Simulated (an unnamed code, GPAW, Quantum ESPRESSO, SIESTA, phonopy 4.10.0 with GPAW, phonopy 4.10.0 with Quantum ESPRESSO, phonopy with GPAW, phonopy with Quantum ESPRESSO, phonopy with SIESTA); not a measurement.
## MoS2 (P6_3/mmc): zone-centre modes from displaced atoms

Is this structure of MoS2 (P6_3/mmc) stable at the zone centre, and do the programs agree?

Calculated with Quantum ESPRESSO 7.5; DFT LDA, scalar-relativistic, plane waves, JTH PAW pseudopotentials (first level).

This is a report of a sequence of runs, with most program output left out.

The database entry behind the starting cell differs from later determinations by our own check (about 0.3 % long), so it need not match the best structure at ambient conditions.

**1. The structure**

The structure is hexagonal, space group P6_3/mmc (No. 194). The conventional cell has a = 3.169 Å, b = 3.169 Å, c = 12.324 Å, α = 90.00°, β = 90.00°, γ = 120.00°. Nearest to Mo lie 6 S at 2.41 Å. Nearest to S lie 3 Mo at 2.41 Å. Farther neighbours and most contacts between anions are not listed.

**2. A probe with smearing**

A cheap run with smearing and empty bands tells whether the crystal has a gap, which sets the smearing width and the k meshes later on.

This step: DFT LDA, scalar-relativistic, plane waves, PAW; PAW set soft_1 (unnamed code).

File input.yaml:

```yaml
crystal:
  lattice:
    - [3.169, 0.0, 0.0]
    - [-1.5845, 2.7444345046, 0.0]
    - [0.0, 0.0, 12.324]
  atoms:
    - { symbol: Mo, position: [0.3333333333, 0.6666666667, 0.25] }
    - { symbol: Mo, position: [0.6666666667, 0.3333333333, 0.75] }
    - { symbol: S, position: [0.3333333333, 0.6666666667, 0.623] }
    - { symbol: S, position: [0.6666666667, 0.3333333333, 0.123] }
    - { symbol: S, position: [0.3333333333, 0.6666666667, 0.877] }
    - { symbol: S, position: [0.6666666667, 0.3333333333, 0.377] }
kpoints:
  mp_grid: { grid: [6, 6, 2] }
hamiltonian:
  xc: lda
  pseudopotentials: { kind: paw, paw: { folder: soft_1 }, xc_functional: pbe }
scf:
  occupations: { method: gaussian, width: 0.1 }
output:
  forces: true
  stress: true
  eigenvalues: true
```

Run with:

```bash
$ dft run input.yaml --threads 4 --pin off --max-ram 9216MiB --backend cpu --events-out ev --progress --plain --runs-dir out
```

Elapsed: 1.6 s, on 4 threads of Arm Neoverse V1, shared host; peak memory 0.38 GiB.

Numbers from this step:

| Quantity | Value |
| --- | --- |
| pressure | -5.669 GPa |
| gap on the k-mesh | 0.8128 eV |
| volume per atom | 17.86 Å³ |

A gap of 0.81 eV opens on this mesh, so the crystal is taken as an insulator; the start stands at -5.7 GPa.

**3. Relaxing the cell, Quantum ESPRESSO LDA**

A level has its own equilibrium cell, which is sought here; levels that aren't relaxed below take the first one's cell. Plane waves with JTH PAW potentials: the basis doesn't move with the atoms and converges with the cutoff.

This step: DFT LDA, scalar-relativistic, plane waves, JTH PAW pseudopotentials (Quantum ESPRESSO 7.5).

File relax.py:

```python
import os
import numpy as np
from ase.io import read, write
from ase.calculators.espresso import Espresso, EspressoProfile
from ase.constraints import FixSymmetry
from ase.optimize import BFGS
from ase.filters import FrechetCellFilter

def calculator(label):
    return Espresso(profile=EspressoProfile(command='mpirun -n 4 pw.x -nk 4', pseudo_dir=os.path.abspath('pseudo')), directory=label,
                    pseudopotentials={'Mo': 'Mo.upf', 'S': 'S.upf'}, kpts=(9, 9, 2),
                    input_data=dict(ecutwfc=54.0, ecutrho=270.0, occupations='smearing', smearing='gaussian', degauss=0.002, conv_thr=1e-10,
                                    mixing_beta=0.7, electron_maxstep=200, tprnfor=True, tstress=True, disk_io='none'))

atoms = read('POSCAR')
atoms.set_constraint(FixSymmetry(atoms, symprec=1e-3))
atoms.calc = calculator('relax')
opt = BFGS(FrechetCellFilter(atoms), trajectory='relax.traj')
if not opt.run(fmax=0.002, steps=80):
    raise RuntimeError('relaxation not converged')
print('cell', atoms.cell.cellpar().round(4), 'volume per atom', round(atoms.get_volume() / len(atoms), 4))
```

File POSCAR:

```
Mo S 
 1.0000000000000000
     3.1690000000000000    0.0000000000000000    0.0000000000000000
    -1.5845000000000000    2.7444345046000000    0.0000000000000000
     0.0000000000000000    0.0000000000000000   12.3239999999999998
 Mo  S  
   2   4
Direct
  0.3333333333000000  0.6666666667000000  0.2500000000000000
  0.6666666667000000  0.3333333333000000  0.7500000000000000
  0.3333333333000000  0.6666666667000000  0.6229999999999999
  0.6666666667000000  0.3333333333000000  0.1230000000000000
  0.3333333333000000  0.6666666667000000  0.8769999999999999
  0.6666666667000000  0.3333333333000000  0.3770000000000000
```

Run with:

```bash
$ python relax.py
```

The steps of the relaxation:

```
step  energy less that of the first step (eV)  largest force (eV/Å)  volume (Å³)
   1                                   0.0000                0.4813       107.18
   2                                  -0.0256                0.2834       106.70
   3                                  -0.0514                0.1706       105.45
   4                                  -0.0546                0.1687       105.25
   5                                  -0.0707                0.0265       103.39
   6                                  -0.0708                0.0142       103.39
   7                                  -0.0711                0.0133       103.35
   8                                  -0.0716                0.0432       103.22
   9                                  -0.0725                0.0812       102.77
  10                                  -0.0734                0.0779       102.29
  11                                  -0.0740                0.0355       101.86
  12                                  -0.0741                0.0065       101.88
  13                                  -0.0741                0.0001       101.89
```

```csv
"conventional cell, symmetrised",before,after,change
a (Å),3.169,3.123,-1.5 %
b (Å),3.169,3.123,-1.5 %
c (Å),12.324,12.066,-2.1 %
volume (Å³/atom),17.86,16.98,-4.9 %
```

The atoms that moved most (Å, as changes of fractional coordinates times the final cell):

```
atom     dx     dy      dz  length
  S6  0.000  0.000   0.022   0.022
  S4  0.000  0.000  -0.022   0.022
  S5  0.000  0.000   0.022   0.022
  S3  0.000  0.000  -0.022   0.022
```

Final coordinates:

```cif
data_structure
_symmetry_space_group_name_H-M 'P 1'
_symmetry_Int_Tables_number 1
_cell_length_a 3.1226
_cell_length_b 3.1226
_cell_length_c 12.0662
_cell_angle_alpha 90.000
_cell_angle_beta 90.000
_cell_angle_gamma 120.000
_cell_volume 101.89
loop_
_atom_site_label
_atom_site_type_symbol
_atom_site_fract_x
_atom_site_fract_y
_atom_site_fract_z
_atom_site_occupancy
Mo1 Mo 0.33333 0.66667 0.25000 1
Mo2 Mo 0.66667 0.33333 0.75000 1
S3 S 0.33333 0.66667 0.62122 1
S4 S 0.66667 0.33333 0.12122 1
S5 S 0.33333 0.66667 0.87878 1
S6 S 0.66667 0.33333 0.37878 1
```

Worked out from the results:

* volume per atom: 16.98 Å³

The cutoff is raised for this step, since the stress converges more slowly than the forces and a low one would shrink the cell.

**4. Forces on displaced atoms, Quantum ESPRESSO LDA (own cell)**

At the zone centre all cells move alike, so single atoms of the unit cell are moved, by 0.02 Å along the few directions that symmetry leaves unlike.

File forces.py:

```python
import os
import numpy as np
from ase.io import read, write
from ase.calculators.espresso import Espresso, EspressoProfile
from glob import glob

def calculator(label):
    return Espresso(profile=EspressoProfile(command='mpirun -n 4 pw.x -nk 4', pseudo_dir=os.path.abspath('pseudo')), directory=label,
                    pseudopotentials={'Mo': 'Mo.upf', 'S': 'S.upf'}, kpts=(9, 9, 2),
                    input_data=dict(ecutwfc=40.0, ecutrho=200.0, occupations='smearing', smearing='gaussian', degauss=0.002, conv_thr=1e-10,
                                    mixing_beta=0.7, electron_maxstep=200, tprnfor=True, tstress=False, disk_io='none'))

forces = []
for name in sorted(glob('POSCAR-*')):
    atoms = read(name, format='vasp')
    atoms.calc = calculator(name.replace('POSCAR', 'disp'))
    forces.append(atoms.get_forces())
    print(name, 'energy', round(atoms.get_potential_energy(), 6), 'eV  largest force', round(float(abs(forces[-1]).max()), 5), 'eV/A', flush=True)
np.save('forces.npy', np.array(forces))
```

File POSCAR:

```
Mo S 
 1.0000000000000000
     3.1225956988752914    0.0000000000000000    0.0000000000000000
    -1.5612978744376460    2.7042471865402695    0.0000000000000000
     0.0000000000000000    0.0000000000000000   12.0661982999999982
 Mo  S  
   2   4
Direct
  0.3333333333333333  0.6666666666666666  0.2500000000000000
  0.6666666666666666  0.3333333333333333  0.7500000000000000
  0.3333333333333333  0.6666666666666666  0.6212173999999999
  0.6666666666666666  0.3333333333333333  0.1212174000000000
  0.3333333333333333  0.6666666666666666  0.8787826000000000
  0.6666666666666666  0.3333333333333333  0.3787826000000000
```

File displace.py:

```python
import phonopy
from phonopy.interface.calculator import read_crystal_structure, write_supercells_with_displacements

cell, info = read_crystal_structure('POSCAR', interface_mode='vasp')
ph = phonopy.Phonopy(cell, supercell_matrix=[1, 1, 1], primitive_matrix='P')
ph.generate_displacements(distance=0.02)
write_supercells_with_displacements('vasp', ph.supercell, ph.supercells_with_displacements)
ph.save('phonopy_disp.yaml')
print(len(ph.supercells_with_displacements), 'displaced supercells of', len(ph.supercell), 'atoms')
```

Run with:

```bash
$ python displace.py
$ python forces.py
```

Hardware: 4 MPI ranks.

The largest force components lie between 0.34 and 0.61 eV/Å. The forces are taken at 40 Ry, well under the cutoff of the relaxation, so they carry a larger basis error.

**5. Force constants by phonopy, Quantum ESPRESSO LDA (own cell)**

Forces over shifts give the constants, symmetry fills in the rest, and the drift of the forces is removed so that the acoustic modes vanish at Γ.

File phonons.py:

```python
import numpy as np
import phonopy

ph = phonopy.load('phonopy_disp.yaml', produce_fc=False, is_nac=False)
f = np.load('forces.npy')
ph.forces = f - f.mean(axis=1, keepdims=True)
ph.produce_force_constants()
ph.symmetrize_force_constants()
ph.run_qpoints([[0, 0, 0]])
print('THz', np.round(ph.qpoints.frequencies[0], 3))
ph.set_irreps([0, 0, 0], degeneracy_tolerance=0.05)
ph.show_irreps()
```

Run with:

```bash
$ python phonons.py
```

Worked out from the results:

| Item | Value |
| --- | --- |
| highest optical zone-centre mode (no LO-TO term) | 475.3 cm⁻¹ |
| lowest optical zone-centre mode | 35.32 cm⁻¹ |

No LO-TO term; unit eigenvectors of the mass-weighted matrix. The modes at Γ (shares of kinetic energy by element, %):

```
mode  frequency (cm⁻¹)  Mo %  S %
   1               0.0    60   40
   2               0.0    60   40
   3               0.0    60   40
   4              35.3    60   40
   5              35.3    60   40
   6              56.5    61   39
   7             288.3     0  100
   8             288.3     0  100
   9             290.9     0  100
  10             290.9     0  100
  11             389.2    40   60
  12             389.2    40   60
  13             389.6    40   60
  14             389.6    40   60
  15             409.3     0  100
  16             413.7     0  100
  17             471.4    40   60
  18             475.3    39   61
```

Displacements in mode 5 (35.3 cm⁻¹), the largest set to 1:
```
Mo1  0.27  1.00  0.00
Mo2 -0.27 -1.00  0.00
S3  -0.27 -1.00  0.00
S4   0.27  1.00  0.00
S5  -0.27 -1.00  0.00
S6   0.27  1.00  0.00
```

Displacements in mode 6 (56.5 cm⁻¹), the largest set to 1:
```
Mo1  0.00  0.00  1.00
Mo2  0.00  0.00 -1.00
S3   0.00  0.00 -0.99
S4   0.00  0.00  0.99
S5   0.00  0.00 -0.99
S6   0.00  0.00  0.99
```

The lowest optical mode at Γ lies at 35 cm⁻¹.

**6. The level's own cell, GPAW LDA**

A level has its own equilibrium cell, which is sought here; levels that aren't relaxed below take the first one's cell. Plane waves don't move with the atoms and converge with the cutoff; the PAW setups add fixed atomic parts.

This step: DFT LDA, scalar-relativistic, plane waves, GPAW PAW setups (GPAW 26.7.0).

File relax.py:

```python
import os
import numpy as np
from ase.io import read, write
from gpaw import GPAW, PW, FermiDirac
from ase.constraints import FixSymmetry
from ase.optimize import BFGS
from ase.filters import FrechetCellFilter

def calculator(label):
    return GPAW(mode=PW(650), xc='LDA', kpts={'size': (9, 9, 2), 'gamma': True}, occupations=FermiDirac(0.01),
                convergence={'forces': 1e-4, 'density': 1e-7}, maxiter=200, txt=label + '.txt')

atoms = read('POSCAR')
atoms.set_constraint(FixSymmetry(atoms, symprec=1e-3))
atoms.calc = calculator('relax')
opt = BFGS(FrechetCellFilter(atoms), trajectory='relax.traj')
if not opt.run(fmax=0.002, steps=80):
    raise RuntimeError('relaxation not converged')
print('cell', atoms.cell.cellpar().round(4), 'volume per atom', round(atoms.get_volume() / len(atoms), 4))
```

POSCAR is that of step 4.

Run with:

```bash
$ mpirun -n 4 gpaw python relax.py
```

Step by step:

```
step  energy less that of the first step (eV)  largest force (eV/Å)  volume (Å³)
   1                                   0.0000                0.0548       101.89
   2                                  -0.0002                0.0321       101.85
   3                                  -0.0004                0.0088       101.76
   4                                  -0.0004                0.0096       101.75
   5                                  -0.0004                0.0053       101.63
   6                                  -0.0004                0.0016       101.62
```

```csv
"conventional cell, symmetrised",before,after,change
a (Å),3.123,3.119,-0.1 %
b (Å),3.123,3.119,-0.1 %
c (Å),12.066,12.061,-0.0 %
volume (Å³/atom),16.98,16.94,-0.3 %
```

The relaxed structure:

```xyz
6
Lattice="3.1191 0.0000 0.0000 -1.5596 2.7012 0.0000 0.0000 0.0000 12.0611" Properties=species:S:1:pos:R:3 pbc="T T T"
Mo    0.0000    1.8008    3.0153
Mo    1.5596    0.9004    9.0458
S     0.0000    1.8008    7.4936
S     1.5596    0.9004    1.4630
S     0.0000    1.8008   10.5981
S     1.5596    0.9004    4.5675
```

Numbers from this step:

```
volume per atom : 16.94 Å³
```

Its volume is 0.3 % below that of the first level. The cutoff is raised for this step, since the stress converges more slowly than the forces and a low one would shrink the cell.

**7. Forces on displaced atoms, GPAW LDA (own cell)**

File forces.py:

```python
import os
import numpy as np
from ase.io import read, write
from gpaw import GPAW, PW, FermiDirac
from glob import glob
from ase.parallel import parprint, world

def calculator(label):
    return GPAW(mode=PW(600), xc='LDA', kpts={'size': (9, 9, 2), 'gamma': True}, occupations=FermiDirac(0.01),
                convergence={'forces': 1e-4, 'density': 1e-7}, maxiter=200, txt=label + '.txt')

forces = []
for name in sorted(glob('POSCAR-*')):
    atoms = read(name, format='vasp')
    atoms.calc = calculator(name.replace('POSCAR', 'disp'))
    forces.append(atoms.get_forces())
    parprint(name, 'energy', round(atoms.get_potential_energy(), 6), 'eV  largest force', round(float(abs(forces[-1]).max()), 5), 'eV/A', flush=True)
if world.rank == 0:
    np.save('forces.npy', np.array(forces))
```

File POSCAR:

```
Mo S 
 1.0000000000000000
     3.1191014792256975    0.0000000000000000    0.0000000000000000
    -1.5595507646128488    2.7012211035573181    0.0000000000000000
     0.0000000000000000    0.0000000000000000   12.0610929000000002
 Mo  S  
   2   4
Direct
  0.3333333333333333  0.6666666666666666  0.2500000000000000
  0.6666666666666666  0.3333333333333333  0.7500000000000000
  0.3333333333333333  0.6666666666666666  0.6213024000000000
  0.6666666666666666  0.3333333333333333  0.1213024000000000
  0.3333333333333333  0.6666666666666666  0.8786976000000000
  0.6666666666666666  0.3333333333333333  0.3786976000000000
```

displace.py is that of step 4.

Run with:

```bash
$ python displace.py
$ mpirun -n 4 gpaw python forces.py
```

Worked out from the results:

```yaml
net_force_left_over_by_displaced_cell: 0, 1.00e-5, 1.00e-5 eV/Å
```

The largest force components lie between 0.34 and 0.61 eV/Å.

**8. Force constants by phonopy, GPAW LDA (own cell)**

phonons.py is that of step 5.

Run with:

```bash
$ python phonons.py
```

Numbers from this step:

| Property | Result |
| --- | --- |
| highest optical zone-centre mode (no LO-TO term) | 474.5 cm⁻¹ |
| lowest optical zone-centre mode | 35.5 cm⁻¹ |

No LO-TO term; unit eigenvectors of the mass-weighted matrix. The modes at Γ (shares of kinetic energy by element, %):

| mode | frequency (cm⁻¹) | Mo % | S % |
| --- | --- | --- | --- |
| 1 | 0.0 | 60 | 40 |
| 2 | 0.0 | 60 | 40 |
| 3 | 0.0 | 60 | 40 |
| 4 | 35.5 | 60 | 40 |
| 5 | 35.5 | 60 | 40 |
| 6 | 56.1 | 61 | 39 |
| 7 | 286.9 | 0 | 100 |
| 8 | 286.9 | 0 | 100 |
| 9 | 289.6 | 0 | 100 |
| 10 | 289.6 | 0 | 100 |
| 11 | 388.1 | 40 | 60 |
| 12 | 388.1 | 40 | 60 |
| 13 | 388.6 | 40 | 60 |
| 14 | 388.6 | 40 | 60 |
| 15 | 408.7 | 0 | 100 |
| 16 | 413.1 | 0 | 100 |
| 17 | 470.4 | 40 | 60 |
| 18 | 474.5 | 39 | 61 |

The highest optical mode goes from 475.3 cm⁻¹ in the first level to 474.5 cm⁻¹, in a cell 0.3 % smaller.

**9. The two compared: Quantum ESPRESSO LDA JTH PAW 40 (own cell) and GPAW LDA 600 (own cell)**

Modes are matched by rank at each shared wavevector, so modes of unlike symmetry can be paired where their order differs.

Worked out from the results:

```yaml
root_mean_square_difference: 0.95 cm⁻¹
largest_difference: 1.32 cm⁻¹
```

The 12 of 15 modes that differ most. Frequencies side by side:

```csv
q (reciprocal lattice),mode,Quantum ESPRESSO LDA JTH PAW 40 (own cell) (cm⁻¹),GPAW LDA 600 (own cell) (cm⁻¹)
0 0 0,7,288.3,286.9
0 0 0,8,288.3,286.9
0 0 0,9,290.9,289.6
0 0 0,10,290.9,289.6
0 0 0,11,389.2,388.1
0 0 0,12,389.2,388.1
0 0 0,13,389.6,388.6
0 0 0,14,389.6,388.6
0 0 0,15,409.3,408.7
0 0 0,16,413.7,413.1
0 0 0,17,471.4,470.4
0 0 0,18,475.3,474.5
```

The largest difference on the solved modes is 1.32 cm⁻¹, 0.28 % of the first level's highest frequency.

(Continued in part 2 of 2.)

[Host names and launcher messages were left out of these logs when they were recorded.]

[Logs are printed without paths, hosts, clocks, repeated set-up lines and the standing remarks that a program may print on its own settings, such as how far it seeks lower states.]

[Hosts, paths, dates, database ids (printed as entryN), source tags and the programs' standing remarks are cut or masked in the printed files.]
